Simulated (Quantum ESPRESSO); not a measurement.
# NaI (Fm-3m): phonons against volume, part 2 of 8

Wanted: mode Grüneisen parameters of NaI and a free-energy fit over volumes.

Measurements to reproduce:
- volume expansion coefficient 135 1e-6/K near room temperature (given in “Descriptors for thermal expansion in solids”, 2017, arXiv:1701.03966)

Quantum ESPRESSO 7.5; DFT PBE, scalar-relativistic, plane waves, GBRV ultrasoft pseudopotentials.

So far. Step 2 (A first coarse run): The start is under 0.45 GPa at this level and looks like an insulator or semiconductor on this mesh.

### Step 3. Finding the static equilibrium

The vibrations must be taken about the equilibrium of this functional, not about the starting cell, so the structure is relaxed.

relax.in reads:

```
&control
   calculation = 'vc-relax'
   prefix = 'x'
   outdir = './tmp'
   pseudo_dir = './pseudo'
   tprnfor = .true.
   tstress = .true.
   forc_conv_thr = 2.0d-05
   etot_conv_thr = 1.0d-07
   nstep = 40
/
&system
   ibrav = 0
   nat = 2
   ntyp = 2
   ecutwfc = 45.0
   ecutrho = 270.0
   occupations = 'fixed'
   nbnd = 10
/
&electrons
   conv_thr = 1.0d-11
   mixing_beta = 0.7
   electron_maxstep = 100
/
&ions
/
&cell
   press_conv_thr = 0.1
/
ATOMIC_SPECIES
 Na     22.9898  Na.upf
 I     126.9045  I.upf
CELL_PARAMETERS angstrom
     0.000000000    3.236400000    3.236400000
     3.236400000    0.000000000    3.236400000
     3.236400000    3.236400000    0.000000000
ATOMIC_POSITIONS crystal
 Na     0.000000000   0.000000000   0.000000000
 I      0.500000000   0.500000000   0.500000000
K_POINTS automatic
 6 6 6 0 0 0
```

Command:

```console
OMP_NUM_THREADS=1 mpirun -n 4 pw.x -nk 4 -in relax.in > relax.out
```

The program printed:

```text
[banner, memory and clock lines left out]
Program PWSCF v.7.5

     Message from routine setup:
     using ibrav=0 with symmetry is DISCOURAGED, use correct ibrav instead

     G-vector sticks info

     bravais-lattice index     =            0
     lattice parameter (alat)  =       8.6492  a.u.
     unit-cell volume          =     457.5233 (a.u.)^3
     number of atoms/cell      =            2
     number of atomic types    =            2
     number of electrons       =        16.00
     number of Kohn-Sham states=           10
     kinetic-energy cutoff     =      45.0000  Ry
     charge density cutoff     =     270.0000  Ry
     scf convergence threshold =      1.0E-11
     mixing beta               =       0.7000
     number of iterations used =            8  plain     mixing
     energy convergence thresh.=      1.0E-07
     force convergence thresh. =      2.0E-05
     press convergence thresh. =      1.0E-01
     Exchange-correlation= SLA  PW   PBE  PBE
                           (   1   4   3   4   0   0   0)
     nstep                     =           40

     celldm(1)=   8.649202  celldm(2)=   0.000000  celldm(3)=   0.000000
     celldm(4)=   0.000000  celldm(5)=   0.000000  celldm(6)=   0.000000

     crystal axes: (cart. coord. in units of alat)
               a(1) = (   0.000000   0.707107   0.707107 )
               a(2) = (   0.707107   0.000000   0.707107 )
               a(3) = (   0.707107   0.707107   0.000000 )

     reciprocal axes: (cart. coord. in units 2 pi/alat)
               b(1) = ( -0.707107  0.707107  0.707107 )
               b(2) = (  0.707107 -0.707107  0.707107 )
               b(3) = (  0.707107  0.707107 -0.707107 )

     PseudoPot. # 1 for Na read from file:
     ./pseudo/Na.upf
     Pseudo is Ultrasoft, Zval =  9.0
     Using radial grid of  819 points,  5 beta functions with:
                l(1) =   0
                l(2) =   0
                l(3) =   1
                l(4) =   1
                l(5) =   2
     Q(r) pseudized with  8 coefficients,  rinner =    1.250   1.250   1.250
                                                       1.250   1.250

     PseudoPot. # 2 for I  read from file:
     ./pseudo/I.upf
     Pseudo is Ultrasoft + core correction, Zval =  7.0
     Using radial grid of  893 points,  6 beta functions with:
                l(1) =   0
                l(2) =   0
                l(3) =   1
                l(4) =   1
                l(5) =   2
                l(6) =   2
     Q(r) pseudized with  8 coefficients,  rinner =    1.500   1.500   1.500
                                                       1.500   1.500

     atomic species   valence    mass     pseudopotential
     Na                9.00    22.98980     Na( 1.00)
     I                 7.00   126.90450     I ( 1.00)

     48 Sym. Ops., with inversion, found

   Cartesian axes

     site n.     atom                  positions (alat units)
         1        Na     tau(   1) = (   0.0000000   0.0000000   0.0000000  )
         2        I      tau(   2) = (   0.7071068   0.7071068   0.7071068  )

     number of k points=    16
                       cart. coord. in units 2pi/alat
        k(    1) = (   0.0000000   0.0000000   0.0000000), wk =   0.0092593
        k(    2) = (   0.1178511   0.1178511  -0.1178511), wk =   0.0740741
        k(    3) = (   0.2357023   0.2357023  -0.2357023), wk =   0.0740741
        k(    4) = (  -0.3535534  -0.3535534   0.3535534), wk =   0.0370370
        k(    5) = (   0.2357023   0.0000000  -0.0000000), wk =   0.0555556
        k(    6) = (   0.3535534   0.1178511  -0.1178511), wk =   0.2222222
        k(    7) = (  -0.2357023  -0.4714045   0.4714045), wk =   0.2222222
        k(    8) = (  -0.1178511  -0.3535534   0.3535534), wk =   0.2222222
        k(    9) = (   0.0000000  -0.2357023   0.2357023), wk =   0.1111111
        k(   10) = (   0.4714045   0.0000000  -0.0000000), wk =   0.0555556
        k(   11) = (  -0.1178511  -0.5892557   0.5892557), wk =   0.2222222
        k(   12) = (  -0.0000000  -0.4714045   0.4714045), wk =   0.1111111
        k(   13) = (  -0.7071068   0.0000000   0.0000000), wk =   0.0277778
        k(   14) = (  -0.2357023  -0.4714045   0.7071068), wk =   0.2222222
        k(   15) = (  -0.1178511  -0.3535534   0.5892557), wk =   0.2222222
        k(   16) = (  -0.7071068   0.2357023   0.0000000), wk =   0.1111111

     Dense  grid:    34327 G-vectors     FFT dimensions: (  45,  45,  45)

     Smooth grid:    18643 G-vectors     FFT dimensions: (  40,  40,  40)

     Check: negative core charge=   -0.000002

     Initial potential from superposition of free atoms

     starting charge      15.9936, renormalised to      16.0000
     Starting wfcs are    9 randomized atomic wfcs +    1 random wfcs

     per-process dynamical memory:    31.7 Mb

     Self-consistent Calculation

     iteration #  1     ecut=    45.00 Ry     beta= 0.70
     Davidson diagonalization with overlap
     ethr =  1.00E-02,  avg # of iterations =  5.2

     Threshold (ethr) on eigenvalues was too large:
     Diagonalizing with lowered threshold

     Davidson diagonalization with overlap
     ethr =  1.32E-04,  avg # of iterations =  4.0

     total energy              =    -161.17944344 Ry
     estimated scf accuracy    <       0.01981694 Ry

     iteration #  2     ecut=    45.00 Ry     beta= 0.70
     Davidson diagonalization with overlap
     ethr =  1.24E-04,  avg # of iterations =  2.4

     total energy              =    -161.18402344 Ry
     estimated scf accuracy    <       0.00195880 Ry

     iteration #  3     ecut=    45.00 Ry     beta= 0.70
     Davidson diagonalization with overlap
     ethr =  1.22E-05,  avg # of iterations =  3.5

     total energy              =    -161.18440677 Ry
     estimated scf accuracy    <       0.00009002 Ry

     iteration #  4     ecut=    45.00 Ry     beta= 0.70
     Davidson diagonalization with overlap
     ethr =  5.63E-07,  avg # of iterations =  3.7

     total energy              =    -161.18442548 Ry
     estimated scf accuracy    <       0.00000804 Ry

     iteration #  5     ecut=    45.00 Ry     beta= 0.70
     Davidson diagonalization with overlap
     ethr =  5.03E-08,  avg # of iterations =  2.2

     total energy              =    -161.18442694 Ry
     estimated scf accuracy    <       0.00000070 Ry

     iteration #  6     ecut=    45.00 Ry     beta= 0.70
     Davidson diagonalization with overlap
     ethr =  4.38E-09,  avg # of iterations =  3.9

     total energy              =    -161.18442729 Ry
     estimated scf accuracy    <       0.00000023 Ry

     iteration #  7     ecut=    45.00 Ry     beta= 0.70
[...]
a(2) = (   0.713796  -0.000000   0.713796 )
               a(3) = (   0.713796   0.713796  -0.000000 )

     reciprocal axes: (cart. coord. in units 2 pi/alat)
               b(1) = ( -0.700481  0.700481  0.700481 )
               b(2) = (  0.700481 -0.700481  0.700481 )
               b(3) = (  0.700481  0.700481 -0.700481 )

     PseudoPot. # 1 for Na read from file:
     ./pseudo/Na.upf
     Pseudo is Ultrasoft, Zval =  9.0
     Using radial grid of  819 points,  5 beta functions with:
                l(1) =   0
                l(2) =   0
                l(3) =   1
                l(4) =   1
                l(5) =   2
     Q(r) pseudized with  8 coefficients,  rinner =    1.250   1.250   1.250
[...]
PseudoPot. # 2 for I  read from file:
     ./pseudo/I.upf
     Pseudo is Ultrasoft + core correction, Zval =  7.0
     Using radial grid of  893 points,  6 beta functions with:
                l(1) =   0
                l(2) =   0
                l(3) =   1
                l(4) =   1
                l(5) =   2
                l(6) =   2
     Q(r) pseudized with  8 coefficients,  rinner =    1.500   1.500   1.500
[...]
atomic species   valence    mass     pseudopotential
     Na                9.00    22.98980     Na( 1.00)
     I                 7.00   126.90450     I ( 1.00)

     48 Sym. Ops., with inversion, found

   Cartesian axes

     site n.     atom                  positions (alat units)
         1        Na     tau(   1) = (   0.0000000  -0.0000000  -0.0000000  )
         2        I      tau(   2) = (   0.7137955   0.7137955   0.7137955  )

     number of k points=    16
                       cart. coord. in units 2pi/alat
[...]
k(    9) = (  -0.0000000  -0.2334936   0.2334936), wk =   0.1111111
        k(   10) = (   0.4669871   0.0000000  -0.0000000), wk =   0.0555556
        k(   11) = (  -0.1167468  -0.5837339   0.5837339), wk =   0.2222222
        k(   12) = (  -0.0000000  -0.4669871   0.4669871), wk =   0.1111111
        k(   13) = (  -0.7004807  -0.0000000   0.0000000), wk =   0.0277778
        k(   14) = (  -0.2334936  -0.4669871   0.7004807), wk =   0.2222222
        k(   15) = (  -0.1167468  -0.3502404   0.5837339), wk =   0.2222222
        k(   16) = (  -0.7004807   0.2334936   0.0000000), wk =   0.1111111

     Dense  grid:    35149 G-vectors     FFT dimensions: (  45,  45,  45)

     Smooth grid:    19195 G-vectors     FFT dimensions: (  40,  40,  40)

     Check: negative core charge=   -0.000002

     Initial potential from superposition of free atoms

     starting charge      15.9936, renormalised to      16.0000
     Starting wfcs are    9 randomized atomic wfcs +    1 random wfcs

     per-process dynamical memory:    52.4 Mb

     Self-consistent Calculation

[...]
total energy              =    -161.17984690 Ry
[...]
iteration #  2     ecut=    45.00 Ry     beta= 0.70
     Davidson diagonalization with overlap
     ethr =  1.27E-04,  avg # of iterations =  2.0

     total energy              =    -161.18425456 Ry
     estimated scf accuracy    <       0.00191309 Ry

     iteration #  3     ecut=    45.00 Ry     beta= 0.70
     Davidson diagonalization with overlap
     ethr =  1.20E-05,  avg # of iterations =  2.0

     total energy              =    -161.18462671 Ry
     estimated scf accuracy    <       0.00008913 Ry

     iteration #  4     ecut=    45.00 Ry     beta= 0.70
     Davidson diagonalization with overlap
     ethr =  5.57E-07,  avg # of iterations =  3.4

     total energy              =    -161.18464020 Ry
     estimated scf accuracy    <       0.00000363 Ry

     iteration #  5     ecut=    45.00 Ry     beta= 0.70
     Davidson diagonalization with overlap
     ethr =  2.27E-08,  avg # of iterations =  2.0

     total energy              =    -161.18464114 Ry
     estimated scf accuracy    <       0.00000037 Ry

     iteration #  6     ecut=    45.00 Ry     beta= 0.70
     Davidson diagonalization with overlap
     ethr =  2.29E-09,  avg # of iterations =  2.6

     total energy              =    -161.18464130 Ry
     estimated scf accuracy    <       0.00000008 Ry

     iteration #  7     ecut=    45.00 Ry     beta= 0.70
     Davidson diagonalization with overlap
     ethr =  5.19E-10,  avg # of iterations =  2.0

     total energy              =    -161.18464132 Ry
     estimated scf accuracy    <          8.0E-11 Ry

     iteration #  8     ecut=    45.00 Ry     beta= 0.70
     Davidson diagonalization with overlap
     ethr =  5.02E-13,  avg # of iterations =  9.7

     total energy              =    -161.18464132 Ry
     estimated scf accuracy    <          6.4E-11 Ry

     iteration #  9     ecut=    45.00 Ry     beta= 0.70
     Davidson diagonalization with overlap
     ethr =  3.98E-13,  avg # of iterations =  2.0

     End of self-consistent calculation

          k = 0.0000 0.0000 0.0000 (  2421 PWs)   bands (ev):

[...]
k = 0.1167 0.1167-0.1167 (  2397 PWs)   bands (ev):

[...]
k = 0.2335 0.2335-0.2335 (  2424 PWs)   bands (ev):

[...]
k = 0.2335 0.0000-0.0000 (  2405 PWs)   bands (ev):

[...]
k = 0.3502 0.1167-0.1167 (  2398 PWs)   bands (ev):

[...]
k =-0.2335-0.4670 0.4670 (  2390 PWs)   bands (ev):

[...]
k =-0.1167-0.3502 0.3502 (  2397 PWs)   bands (ev):

[...]
k =-0.0000-0.2335 0.2335 (  2403 PWs)   bands (ev):

   -49.0484 -20.9649 -20.9634 -20.9627  -9.2702   0.3096   1.0714   1.4101
     6.7866   8.6472

          k = 0.4670 0.0000-0.0000 (  2397 PWs)   bands (ev):

   -49.0484 -20.9653 -20.9638 -20.9638  -9.1620  -0.0061   0.9679   0.9679
     6.5248   7.4826

          k =-0.1167-0.5837 0.5837 (  2398 PWs)   bands (ev):

   -49.0483 -20.9659 -20.9644 -20.9638  -9.0908  -0.1693   0.6031   0.9125
     6.5259   7.7112

          k =-0.0000-0.4670 0.4670 (  2381 PWs)   bands (ev):

   -49.0483 -20.9655 -20.9651 -20.9634  -9.0850   0.0291   0.1450   1.0432
     7.0753   8.5526

          k =-0.7005-0.0000 0.0000 (  2402 PWs)   bands (ev):

   -49.0483 -20.9661 -20.9641 -20.9641  -9.0723  -0.2933   0.8119   0.8119
     5.9921   7.1292

          k =-0.2335-0.4670 0.7005 (  2399 PWs)   bands (ev):

   -49.0483 -20.9657 -20.9642 -20.9634  -9.1327  -0.0839   0.6529   1.0386
     7.3679   8.2700

          k =-0.1167-0.3502 0.5837 (  2396 PWs)   bands (ev):

   -49.0483 -20.9659 -20.9646 -20.9637  -9.0850  -0.1163   0.4078   0.9076
     7.4872   8.1324

          k =-0.7005 0.2335 0.0000 (  2402 PWs)   bands (ev):

   -49.0483 -20.9656 -20.9646 -20.9642  -9.0667  -0.0688   0.4708   0.6767
     6.8281   8.0362

     highest occupied, lowest unoccupied level (ev):     1.5188    5.0862

!    total energy              =    -161.18464132 Ry
     estimated scf accuracy    <          8.4E-14 Ry

     The total energy is the sum of the following terms:
     one-electron contribution =     -86.27360728 Ry
     hartree contribution      =      47.29680733 Ry
     xc contribution           =     -62.81630532 Ry
     ewald contribution        =     -59.39153605 Ry

     convergence has been achieved in   9 iterations

     Forces acting on atoms (cartesian axes, Ry/au):

     atom    1 type  1   force =     0.00000000   -0.00000000    0.00000000
     atom    2 type  2   force =    -0.00000000    0.00000000   -0.00000000

     Total force =     0.000000     Total SCF correction =     0.000000

     Computing stress (Cartesian axis) and pressure

          total   stress  (Ry/bohr**3)                   (kbar)     P=        0.00
   0.00000002   0.00000000  -0.00000000            0.00        0.00       -0.00
   0.00000000   0.00000002  -0.00000000            0.00        0.00       -0.00
  -0.00000000  -0.00000000   0.00000002           -0.00       -0.00        0.00

     XML data file, charge density, pseudopotentials, collected wavefunctions
```

Run time: 35 s. Hardware: 4 MPI ranks of Intel Xeon Platinum 8375C at 2.90GHz (Ice Lake), shared host.

The steps of the relaxation:

```csv
step,energy less that of the first step (eV),largest force (eV/Å),volume (Å³)
1,0.0000,0.0000,67.80
2,-0.0004,0.0000,67.96
3,-0.0009,0.0000,68.13
4,-0.0014,0.0000,68.39
5,-0.0021,0.0000,68.79
6,-0.0026,0.0000,69.38
7,-0.0027,0.0000,69.73
8,-0.0027,0.0000,69.74
9,-0.0029,0.0000,69.74
```

| conventional cell, symmetrised | before | after | change |
| --- | --- | --- | --- |
| a (Å) | 6.473 | 6.534 | +0.9 % |
| b (Å) | 6.473 | 6.534 | +0.9 % |
| c (Å) | 6.473 | 6.534 | +0.9 % |
| volume (Å³/atom) | 33.90 | 34.87 | +2.9 % |

The relaxed structure:

```cif
data_structure
_symmetry_space_group_name_H-M 'P 1'
_symmetry_Int_Tables_number 1
_cell_length_a 4.6203
_cell_length_b 4.6203
_cell_length_c 4.6203
_cell_angle_alpha 60.000
_cell_angle_beta 60.000
_cell_angle_gamma 60.000
_cell_volume 69.74
loop_
_atom_site_label
_atom_site_type_symbol
_atom_site_fract_x
_atom_site_fract_y
_atom_site_fract_z
_atom_site_occupancy
Na1 Na 0.00000 0.00000 0.00000 1
I2 I 0.50000 0.50000 0.50000 1
```

Numbers from this step:

- volume per atom: 34.87 Å³
- pressure: 0 GPa
- gap on the k-mesh: 3.567 eV

After the last step pw.x solved the final cell once more on a basis chosen for it, which moves the energy without moving the atoms.

(Part 2 of 8 ends here.)

[Logs are printed without paths, hosts, clocks, repeated set-up lines and the standing remarks that a program may print on its own settings, such as how far it seeks lower states.]

[Hosts, paths, dates, database ids (printed as entryN), source tags and the programs' standing remarks are cut or masked in the printed files.]

[A step with changed settings may run another functional than the one named; its input shows which.]

[Pressures of single members of a volume series are the stress at the run's cutoff; with an incomplete basis they can lie off −dE/dV of the same runs, and they are not shown converged.]
